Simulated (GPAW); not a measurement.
# CaS (Oldhamite): what the settings do to the optical spectrum, part 2 of 2

Settings are changed, step by step, from a base run on CaS (Oldhamite). The cell comes from an older database entry, whose edges can differ from later determinations, mostly by under a per cent.

GPAW 26.7.0; DFT, LDA, plane-wave PAW (GPAW data sets), scalar-relativistic, RPA, optical limit.

So far, electronic dielectric constant ε∞, mean over x, y and z (by symmetry where fewer were run): step 4 (dielectric function, RPA) 4.98.

The database entry behind the starting cell differs from later determinations by our own check (0.1 to 0.3 % short, probably kX units), so it need not match the best structure at ambient conditions.

**6. Broadening, 0.5 eV (continued)**

The runs together. Im ε against photon energy; read off at these points:

```
photon energy (eV)  base run  broadening, 0.5 eV
               0.0         0                   0
               1.0    0.0417               0.135
               2.0     0.122               0.382
               3.0     0.920                1.34
               4.0      3.77                3.34
               5.0      5.22                4.69
               6.0      6.48                5.37
               6.1      6.35                5.38
               7.0      5.88                5.27
               8.0      4.84                4.33
               9.0      2.89                2.81
              10.0      1.37                1.71
              11.0      1.33                1.54
              12.0      1.95                1.66
              13.0      1.05                1.19
              14.0     0.801               0.894
              15.0     0.654               0.750
              16.0     0.709               0.715
              17.0     0.846               0.763
              18.0     0.546               0.611
              19.0     0.523               0.523
```

ε∞ goes from 4.98 to 4.95 and the main peak goes from 6.02 to 6.13 eV, at about the same cost with the bands' step included (this step alone took 12 s, against 12 s).

The Im ε (base run) has its highest peak at 6.02 eV. 

**7. Tetrahedron sum**

Tetrahedron integration interpolates energies linearly between mesh points.

df.py

```python
from gpaw.response.df import DielectricFunction

df = DielectricFunction('full.gpw', frequencies={'type': 'nonlinear', 'domega0': 0.03, 'omega2': 8},
                        ecut=30,
                        eta=0.15,
                        nbands=32,
                        integrationmode='tetrahedron integration',
                        txt='df.txt')
for direction in ['x']:
    df.get_dielectric_function(xc='RPA', direction=direction, filename=f'df_{direction}.csv')
```

Started as:

```
> OMP_NUM_THREADS=1 python df.py
```

Log:

```text
Using integrator: TetrahedronIntegrator
NonLinearFrequencyDescriptor(from 0.000 to 69.634 eV, 505 points)
Nonperiodic BCs:  [False False False]
Using integrator: TetrahedronIntegrator
NonLinearFrequencyDescriptor(from 0.000 to 69.634 eV, 505 points)
Nonperiodic BCs:  [False False False]

Calculating chi0 body with:
    Ground state adapter containing:
    Number of spins: 1
    Number of kpoints: 4096
    Number of irreducible kpoints: 145
    Number of completely occupied states: 8
    Number of partially occupied states: 8

    Linear response parametrization:
[...]
Calculating chi0 optical extensions with:
    Ground state adapter containing:
    Number of spins: 1
    Number of kpoints: 4096
    Number of irreducible kpoints: 145
    Number of completely occupied states: 8
    Number of partially occupied states: 8

    Linear response parametrization:
    Number of frequency points: 505
    Planewave cutoff: 30.0
    Number of bands: 32
    Number of planewaves: 15
    Broadening (eta): 0.15
Integrating chi0 head and wings.

Symmetries of q_c:
    Direct symmetries (Uq -> q): 48
    Indirect symmetries (TUq -> q): 0
In total 48 allowed symmetries.

145 groups of equivalent kpoints. 96.4599609375% reduction.
```

It took 14 s on 1 thread of Arm Neoverse V1, shared host; peak memory 0.24 GiB.

Numbers from this step:

| Item | Value |
| --- | --- |
| electronic dielectric constant ε∞, mean over x, y and z (by symmetry where fewer were run) | 4.966 |
| main peak of Im epsilon, first axis | 5.945 eV |

The tetrahedron sum gives smoother curves; where it departs from the point sum, at least one of the two isn't converged on this mesh.

The runs together. Im ε against photon energy; read off at these points:

```
photon energy (eV)  base run  tetrahedron sum
               0.0         0                0
               0.5    0.0193           0.0188
               1.0    0.0417           0.0405
               1.5    0.0720           0.0695
               2.0     0.122            0.116
               2.5     0.236            0.217
               3.0     0.920            0.722
               3.5      2.50             2.37
               4.0      3.77             3.75
               4.5      4.48             4.66
               5.0      5.22             5.28
               5.5      5.65             5.73
               6.0      6.48             6.25
               6.5      6.05             5.88
               7.0      5.88             6.13
               7.5      5.89             5.94
               8.0      4.84             4.70
               8.5      3.60             3.57
               9.0      2.89             2.98
               9.5      1.67             1.70
              10.0      1.37             1.39
              10.5      1.41             1.50
              11.0      1.33             1.32
              11.5      1.66             1.65
              12.0      1.95             1.93
              12.5      1.56             1.57
              13.0      1.05             1.07
              13.5     0.927            0.944
              14.0     0.801            0.783
              14.5     0.838            0.857
              15.0     0.654            0.640
              15.5     0.651            0.631
              16.0     0.709            0.730
              16.5     0.622            0.628
              17.0     0.846            0.867
              17.5     0.788            0.799
              18.0     0.546            0.555
              18.5     0.507            0.514
              19.0     0.523            0.557
              19.5     0.430            0.422
```

ε∞ goes from 4.98 to 4.97 and the main peak goes from 6.02 to 5.95 eV, at about the same cost with the bands' step included (this step alone took 14 s, against 12 s).

**8. Cost and result**

Times include the step that made the bands; memory is that of the last step alone.

Times are for 1 thread of Arm Neoverse V1, shared host. The series side by side:

```
no.                       run  electronic dielectric constant ε∞, mean over x, y and z (by symmetry where fewer were run)  main peak of Im epsilon, first axis (eV)  time  memory (GiB)
  1  dielectric function, RPA                                                                                       4.982                                     6.023  91 s          0.22
  2               fewer bands                                                                                       4.896                                     6.031  86 s          0.23
  3        broadening, 0.5 eV                                                                                       4.954                                     6.134  91 s          0.23
  4           tetrahedron sum                                                                                       4.966                                     5.945  93 s          0.24
```

**9. What came out**

| Item | Value |
| --- | --- |
| electronic dielectric constant ε∞, mean over x, y and z (by symmetry where fewer were run) (RPA) | 4.98 |
| main peak of Im epsilon, first axis | 6.02 eV |

**Reading.** ε∞ moves most in “fewer bands” (-2 %). It changes by under 1 % in “broadening, 0.5 eV” and “tetrahedron sum”. On the mesh the gap is 2.16 eV and the least direct gap 2.99 eV, so on this mesh the band edges lie at different points. Across the runs of step 8 the electronic dielectric constant ε∞, mean over x, y and z (by symmetry where fewer were run) runs from 4.896 (fewer bands) to 4.982 (dielectric function, RPA). Excitons and phonon-assisted transitions are missing; LDA gaps are as a rule too small, which pulls the onset down and ε∞ up. The sum runs over mesh points, so small or evenly spaced maxima can still be ripples of the mesh.

[Machine, clock and banner lines and Python warnings are left out of the logs.]

[Logs are printed without paths, hosts, clocks, repeated set-up lines and the standing remarks that a program may print on its own settings, such as how far it seeks lower states.]

[Hosts, paths, dates, database ids (printed as entryN), source tags and the programs' standing remarks are cut or masked in the printed files.]
